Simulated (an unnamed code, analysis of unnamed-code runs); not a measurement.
# LaNbO4 (C2/c): the host for defect calculations, part 2 of 3

Aim: the runs on the perfect crystal LaNbO4 (C2/c) that a defect calculation needs first.

unnamed code; plane-wave PAW DFT, LDA; single point of the host's primitive cell on a dense mesh (the session's first sound run).

So far: Set-up; Primitive cell on a dense mesh; Self-consistent run.

## 4. Defect free supercell relaxed from its symmetric sites

This cell, the one that will hold the defects, is built from the relaxed host. Its coarser k-points can move the atoms a little, so it is relaxed from the symmetric sites, as the reference for the test of stability.

This step: plane-wave PAW DFT, LDA; relaxation of the defect-free supercell from its symmetric sites (unnamed code).

File pristine.symmetric/input.yaml:

```yaml
crystal:
  lattice:
    - [7.157647041, -11.2667531618, 0.0693029407]
    - [7.157647041, 11.2667531618, 0.0693029407]
    - [-9.8990578015, 0.0, 11.6703477729]
  atoms:
    - { symbol: La, position: [0.3157257972, 0.1842742028, 0.25] }
    - { symbol: La, position: [0.1842742028, 0.3157257972, 0.0833333333] }
    - { symbol: Nb, position: [0.0490632667, 0.4509367333, 0.25] }
    - { symbol: Nb, position: [0.4509367333, 0.0490632667, 0.0833333333] }
    - { symbol: O, position: [0.3992338708, 0.3687551464, 0.1006618997] }
    - { symbol: O, position: [0.1312448536, 0.1007661292, 0.066004767] }
    - { symbol: O, position: [0.1007661292, 0.1312448536, 0.2326714336] }
    - { symbol: O, position: [0.3687551464, 0.3992338708, 0.2673285664] }
    - { symbol: O, position: [0.0281290734, 0.3225705598, 0.2793380527] }
    - { symbol: O, position: [0.1774294402, 0.4718709266, 0.2206619473] }
    - { symbol: O, position: [0.4718709266, 0.1774294402, 0.0539952806] }
    - { symbol: O, position: [0.3225705598, 0.0281290734, 0.112671386] }
    - { symbol: La, position: [0.3157257972, 0.1842742028, 0.5833333333] }
    - { symbol: La, position: [0.1842742028, 0.3157257972, 0.4166666667] }
    - { symbol: Nb, position: [0.0490632667, 0.4509367333, 0.5833333333] }
    - { symbol: Nb, position: [0.4509367333, 0.0490632667, 0.4166666667] }
    - { symbol: O, position: [0.3992338708, 0.3687551464, 0.433995233] }
    - { symbol: O, position: [0.1312448536, 0.1007661292, 0.3993381003] }
    - { symbol: O, position: [0.1007661292, 0.1312448536, 0.566004767] }
    - { symbol: O, position: [0.3687551464, 0.3992338708, 0.6006618997] }
    - { symbol: O, position: [0.0281290734, 0.3225705598, 0.612671386] }
    - { symbol: O, position: [0.1774294402, 0.4718709266, 0.5539952806] }
    - { symbol: O, position: [0.4718709266, 0.1774294402, 0.387328614] }
    - { symbol: O, position: [0.3225705598, 0.0281290734, 0.4460047194] }
    - { symbol: La, position: [0.3157257972, 0.1842742028, 0.9166666667] }
    - { symbol: La, position: [0.1842742028, 0.3157257972, 0.75] }
    - { symbol: Nb, position: [0.0490632667, 0.4509367333, 0.9166666667] }
    - { symbol: Nb, position: [0.4509367333, 0.0490632667, 0.75] }
    - { symbol: O, position: [0.3992338708, 0.3687551464, 0.7673285664] }
    - { symbol: O, position: [0.1312448536, 0.1007661292, 0.7326714336] }
[... 108 atom lines left out ...]
    - { symbol: O, position: [0.6007661292, 0.6312448536, 0.8993381003] }
    - { symbol: O, position: [0.8687551464, 0.8992338708, 0.933995233] }
    - { symbol: O, position: [0.5281290734, 0.8225705598, 0.9460047194] }
    - { symbol: O, position: [0.6774294402, 0.9718709266, 0.887328614] }
    - { symbol: O, position: [0.9718709266, 0.6774294402, 0.7206619473] }
    - { symbol: O, position: [0.8225705598, 0.5281290734, 0.7793380527] }
basis:
  ecutwfc: 420
  xc_grid: 2
hamiltonian:
  xc: lda
kpoints:
  mp_grid: { grid: [1, 1, 1] }
scf:
  occupations: { method: fermi_dirac, width: 0.01 }
  max_iter: 80
output:
  forces: true
relax:
  f_tol: 0.01
  max_steps: 60
  escape_saddle: false
checkpoint:
  write: "../pristine.symmetric.run"
  compress: false
  write_wavefunctions: false
  write_every: 100000
```

The run is started by

```bash
$ dft run input.yaml --threads 4 --pin off --max-ram 15073MiB --backend cpu --events-out ev --progress --plain --runs-dir out
```

Numbers of over 12 decimals in the logs are rounded to 6 here.

Log:

```text
[... repeated set-up lines and file paths are left out, and long positions are rounded to six places ...]
[...]
Crystal: 144 atoms, lattice volume = 1897.733 Å³
Basis set: ecut = 420 eV, 37073 PW (Γ), exchange–correlation on 180×180×216 points (8 copies of the dense FFT grid, shifted against one another)
Bands: 720, of which v1, the nominal top of the filled ones, is band 576 counted from 1 (575 counted from 0)
Symmetry: 48 space group operations
[...]
k-points: 1
[...]
SCF iter   1: F=—  HF=-305977.271349 eV  |F-HF|=—  |Δ(HF+E_count)|=         —  Δρ=1.75e-2  dr2=5.36e0  ethr=1.77e-3  ⟨swp⟩=6.0  Hψ=2867  notcnv=0  defer=53
[...]
SCF iter   8: F=-305976.043951 eV  HF=-305976.043951 eV  |F-HF|=3.81e-8  |Δ(HF+E_count)|=   1.93e-6  Δρ=2.93e-6  dr2=2.21e-7  ethr=2.17e-10  ⟨swp⟩=3.0  Hψ=1876  notcnv=0
SCF 1 converged in 8 iterations: F = -305976.043951 eV  dr2 = 2.21e-7
[...]
relax step   1: F+E_penalty+E_count = -305976.04395131 eV  Δ(F+E_penalty+E_count) = +0.000e0 eV  max|allowed force component| = 1.623e-2 eV/Å  Δτ_max = 0.0000 Å  (8 SCF iters, dr2 threshold 2.50e-6 eV, accepted)
[...]
iter 1 solved again at ethr=5.49e-8 eV; its pass at ethr=3.10e-3 eV (dr2=6.32e-4 eV) is discarded
[...]
SCF iter   6: F=-305976.044180 eV  HF=-305976.044180 eV  |F-HF|=1.15e-8  |Δ(HF+E_count)|=   1.53e-7  Δρ=1.61e-6  dr2=4.65e-8  ethr=8.68e-12  ⟨swp⟩=3.0  Hψ=2322  notcnv=0
SCF 2 converged in 6 iterations: F = -305976.044180 eV  dr2 = 4.65e-8
relax step   2: F+E_penalty+E_count = -305976.04417967 eV  Δ(F+E_penalty+E_count) = -2.284e-4 eV  max|allowed force component| = 7.700e-3 eV/Å  Δτ_max = 0.0015 Å  (6 SCF iters, accepted)
SCF converged after 6 iterations
Free energy (F): -305976.044180 eV
[...]
Internal energy: -305976.044180 eV  (E = F + TS)
E sigma→0 (E₀):  -305976.044180 eV
Fermi energy:    11.151674 eV
[...]
--- Forces (eV/Å), atoms counted from 1 ---
  atom   1  La     0.00000000    -0.00759370     0.00000000
  atom   2  La    -0.00000000     0.00759370    -0.00000000
  atom   3  Nb     0.00000000    -0.00476748     0.00000000
  atom   4  Nb    -0.00000000     0.00476748    -0.00000000
  atom   5  O     -0.00769961    -0.00127225    -0.00047012
  atom   6  O      0.00769961    -0.00127225     0.00047012
  atom   7  O      0.00769961     0.00127225     0.00047012
  atom   8  O     -0.00769961     0.00127225    -0.00047012
  atom   9  O      0.00184868     0.00303118    -0.00242170
  atom  10  O     -0.00184868     0.00303118     0.00242170
  atom  11  O     -0.00184868    -0.00303118     0.00242170
  atom  12  O      0.00184868    -0.00303118    -0.00242170
  atom  13  La     0.00000000    -0.00759370     0.00000000
  atom  14  La    -0.00000000     0.00759370    -0.00000000
  atom  15  Nb     0.00000000    -0.00476748     0.00000000
  atom  16  Nb    -0.00000000     0.00476748    -0.00000000
  atom  17  O     -0.00769961    -0.00127225    -0.00047012
  atom  18  O      0.00769961    -0.00127225     0.00047012
  atom  19  O      0.00769961     0.00127225     0.00047012
  atom  20  O     -0.00769961     0.00127225    -0.00047012
  atom  21  O      0.00184868     0.00303118    -0.00242170
  atom  22  O     -0.00184868     0.00303118     0.00242170
  atom  23  O     -0.00184868    -0.00303118     0.00242170
  atom  24  O      0.00184868    -0.00303118    -0.00242170
  atom  25  La     0.00000000    -0.00759370     0.00000000
  atom  26  La    -0.00000000     0.00759370    -0.00000000
  atom  27  Nb     0.00000000    -0.00476748     0.00000000
  atom  28  Nb    -0.00000000     0.00476748    -0.00000000
  atom  29  O     -0.00769961    -0.00127225    -0.00047012
  atom  30  O      0.00769961    -0.00127225     0.00047012
  atom  31  O      0.00769961     0.00127225     0.00047012
  atom  32  O     -0.00769961     0.00127225    -0.00047012
  atom  33  O      0.00184868     0.00303118    -0.00242170
  atom  34  O     -0.00184868     0.00303118     0.00242170
  atom  35  O     -0.00184868    -0.00303118     0.00242170
  atom  36  O      0.00184868    -0.00303118    -0.00242170
  atom  37  La     0.00000000    -0.00759370     0.00000000
  atom  38  La    -0.00000000     0.00759370    -0.00000000
  atom  39  Nb     0.00000000    -0.00476748     0.00000000
  atom  40  Nb    -0.00000000     0.00476748    -0.00000000
[...]
atom 133  La     0.00000000    -0.00759370     0.00000000
  atom 134  La    -0.00000000     0.00759370    -0.00000000
  atom 135  Nb     0.00000000    -0.00476748     0.00000000
  atom 136  Nb    -0.00000000     0.00476748    -0.00000000
  atom 137  O     -0.00769961    -0.00127225    -0.00047012
  atom 138  O      0.00769961    -0.00127225     0.00047012
  atom 139  O      0.00769961     0.00127225     0.00047012
  atom 140  O     -0.00769961     0.00127225    -0.00047012
  atom 141  O      0.00184868     0.00303118    -0.00242170
  atom 142  O     -0.00184868     0.00303118     0.00242170
  atom 143  O     -0.00184868    -0.00303118     0.00242170
  atom 144  O      0.00184868    -0.00303118    -0.00242170
  max |Σ_I F_I| component: 4.55e-17 eV/Å
--- Relaxed structure (2 steps of the walk, 2 accepted, 0 SCFs on fresh bases) ---
  F+E_penalty+E_count = -305976.04417967 eV   max|allowed force component| = 7.700e-3 eV/Å
  atoms:
    - { symbol: La, position: [0.315662, 0.184338, 0.250000] }
    - { symbol: La, position: [0.184338, 0.315662, 0.083333] }
    - { symbol: Nb, position: [0.049132, 0.450868, 0.250000] }
    - { symbol: Nb, position: [0.450868, 0.049132, 0.083333] }
    - { symbol: O, position: [0.399314, 0.368847, 0.100727] }
    - { symbol: O, position: [0.131153, 0.100686, 0.065940] }
    - { symbol: O, position: [0.100686, 0.131153, 0.232606] }
    - { symbol: O, position: [0.368847, 0.399314, 0.267394] }
    - { symbol: O, position: [0.028140, 0.322495, 0.279333] }
    - { symbol: O, position: [0.177505, 0.471860, 0.220667] }
    - { symbol: O, position: [0.471860, 0.177505, 0.054001] }
    - { symbol: O, position: [0.322495, 0.028140, 0.112666] }
    - { symbol: La, position: [0.315662, 0.184338, 0.583333] }
    - { symbol: La, position: [0.184338, 0.315662, 0.416667] }
    - { symbol: Nb, position: [0.049132, 0.450868, 0.583333] }
    - { symbol: Nb, position: [0.450868, 0.049132, 0.416667] }
    - { symbol: O, position: [0.399314, 0.368847, 0.434060] }
    - { symbol: O, position: [0.131153, 0.100686, 0.399273] }
    - { symbol: O, position: [0.100686, 0.131153, 0.565940] }
    - { symbol: O, position: [0.368847, 0.399314, 0.600727] }
    - { symbol: O, position: [0.028140, 0.322495, 0.612666] }
    - { symbol: O, position: [0.177505, 0.471860, 0.554001] }
    - { symbol: O, position: [0.471860, 0.177505, 0.387334] }
    - { symbol: O, position: [0.322495, 0.028140, 0.445999] }
    - { symbol: La, position: [0.315662, 0.184338, 0.916667] }
    - { symbol: La, position: [0.184338, 0.315662, 0.750000] }
    - { symbol: Nb, position: [0.049132, 0.450868, 0.916667] }
    - { symbol: Nb, position: [0.450868, 0.049132, 0.750000] }
    - { symbol: O, position: [0.399314, 0.368847, 0.767394] }
    - { symbol: O, position: [0.131153, 0.100686, 0.732606] }
    - { symbol: O, position: [0.100686, 0.131153, 0.899273] }
    - { symbol: O, position: [0.368847, 0.399314, 0.934060] }
    - { symbol: O, position: [0.028140, 0.322495, 0.945999] }
    - { symbol: O, position: [0.177505, 0.471860, 0.887334] }
    - { symbol: O, position: [0.471860, 0.177505, 0.720667] }
    - { symbol: O, position: [0.322495, 0.028140, 0.779333] }
    - { symbol: La, position: [0.315662, 0.684338, 0.250000] }
    - { symbol: La, position: [0.184338, 0.815662, 0.083333] }
    - { symbol: Nb, position: [0.049132, 0.950868, 0.250000] }
    - { symbol: Nb, position: [0.450868, 0.549132, 0.083333] }
    - { symbol: O, position: [0.399314, 0.868847, 0.100727] }
    - { symbol: O, position: [0.131153, 0.600686, 0.065940] }
    - { symbol: O, position: [0.100686, 0.631153, 0.232606] }
    - { symbol: O, position: [0.368847, 0.899314, 0.267394] }
    - { symbol: O, position: [0.028140, 0.822495, 0.279333] }
    - { symbol: O, position: [0.177505, 0.971860, 0.220667] }
    - { symbol: O, position: [0.471860, 0.677505, 0.054001] }
    - { symbol: O, position: [0.322495, 0.528140, 0.112666] }
    - { symbol: La, position: [0.315662, 0.684338, 0.583333] }
    - { symbol: La, position: [0.184338, 0.815662, 0.416667] }
    - { symbol: Nb, position: [0.049132, 0.950868, 0.583333] }
    - { symbol: Nb, position: [0.450868, 0.549132, 0.416667] }
    - { symbol: O, position: [0.399314, 0.868847, 0.434060] }
    - { symbol: O, position: [0.131153, 0.600686, 0.399273] }
    - { symbol: O, position: [0.100686, 0.631153, 0.565940] }
    - { symbol: O, position: [0.368847, 0.899314, 0.600727] }
    - { symbol: O, position: [0.028140, 0.822495, 0.612666] }
    - { symbol: O, position: [0.177505, 0.971860, 0.554001] }
    - { symbol: O, position: [0.471860, 0.677505, 0.387334] }
    - { symbol: O, position: [0.322495, 0.528140, 0.445999] }
    - { symbol: La, position: [0.315662, 0.684338, 0.916667] }
    - { symbol: La, position: [0.184338, 0.815662, 0.750000] }
    - { symbol: Nb, position: [0.049132, 0.950868, 0.916667] }
    - { symbol: Nb, position: [0.450868, 0.549132, 0.750000] }
[...]
- { symbol: La, position: [0.815662, 0.184338, 0.250000] }
    - { symbol: La, position: [0.684338, 0.315662, 0.083333] }
    - { symbol: Nb, position: [0.549132, 0.450868, 0.250000] }
    - { symbol: Nb, position: [0.950868, 0.049132, 0.083333] }
[...]
- { symbol: La, position: [0.815662, 0.184338, 0.583333] }
    - { symbol: La, position: [0.684338, 0.315662, 0.416667] }
    - { symbol: Nb, position: [0.549132, 0.450868, 0.583333] }
    - { symbol: Nb, position: [0.950868, 0.049132, 0.416667] }
[...]
- { symbol: La, position: [0.815662, 0.184338, 0.916667] }
    - { symbol: La, position: [0.684338, 0.315662, 0.750000] }
    - { symbol: Nb, position: [0.549132, 0.450868, 0.916667] }
    - { symbol: Nb, position: [0.950868, 0.049132, 0.750000] }
[...]
- { symbol: La, position: [0.815662, 0.684338, 0.250000] }
    - { symbol: La, position: [0.684338, 0.815662, 0.083333] }
    - { symbol: Nb, position: [0.549132, 0.950868, 0.250000] }
    - { symbol: Nb, position: [0.950868, 0.549132, 0.083333] }
[...]
- { symbol: La, position: [0.815662, 0.684338, 0.583333] }
    - { symbol: La, position: [0.684338, 0.815662, 0.416667] }
    - { symbol: Nb, position: [0.549132, 0.950868, 0.583333] }
    - { symbol: Nb, position: [0.950868, 0.549132, 0.416667] }
[...]
- { symbol: O, position: [0.528140, 0.822495, 0.612666] }
    - { symbol: O, position: [0.677505, 0.971860, 0.554001] }
    - { symbol: O, position: [0.971860, 0.677505, 0.387334] }
    - { symbol: O, position: [0.822495, 0.528140, 0.445999] }
    - { symbol: La, position: [0.815662, 0.684338, 0.916667] }
    - { symbol: La, position: [0.684338, 0.815662, 0.75] }
    - { symbol: Nb, position: [0.549132, 0.950868, 0.916667] }
    - { symbol: Nb, position: [0.950868, 0.549132, 0.75] }
    - { symbol: O, position: [0.899314, 0.868847, 0.767394] }
    - { symbol: O, position: [0.631153, 0.600686, 0.732606] }
    - { symbol: O, position: [0.600686, 0.631153, 0.899273] }
    - { symbol: O, position: [0.868847, 0.899314, 0.934060] }
    - { symbol: O, position: [0.528140, 0.822495, 0.945999] }
    - { symbol: O, position: [0.677505, 0.971860, 0.887334] }
    - { symbol: O, position: [0.971860, 0.677505, 0.720667] }
    - { symbol: O, position: [0.822495, 0.528140, 0.779333] }
```

It took 93 s on 4 threads of Arm Neoverse V1, shared host; peak memory 3.4 GiB; 6 min of CPU time.

No atom moved by 0.005 Å in the relaxation.

(Continued in part 3 of 3.)

[Logs are printed without paths, hosts, clocks, repeated set-up lines and the standing remarks that a program may print on its own settings, such as how far it seeks lower states.]

[Hosts, paths, dates, database ids (printed as entryN), source tags and the programs' standing remarks are cut or masked in the printed files.]

[Runs of the host that timed out are not shown.]

[For some hosts the program warned that the k-mesh of the response run may be too coarse for force constants and the static dielectric constant; such warnings are not always shown.]
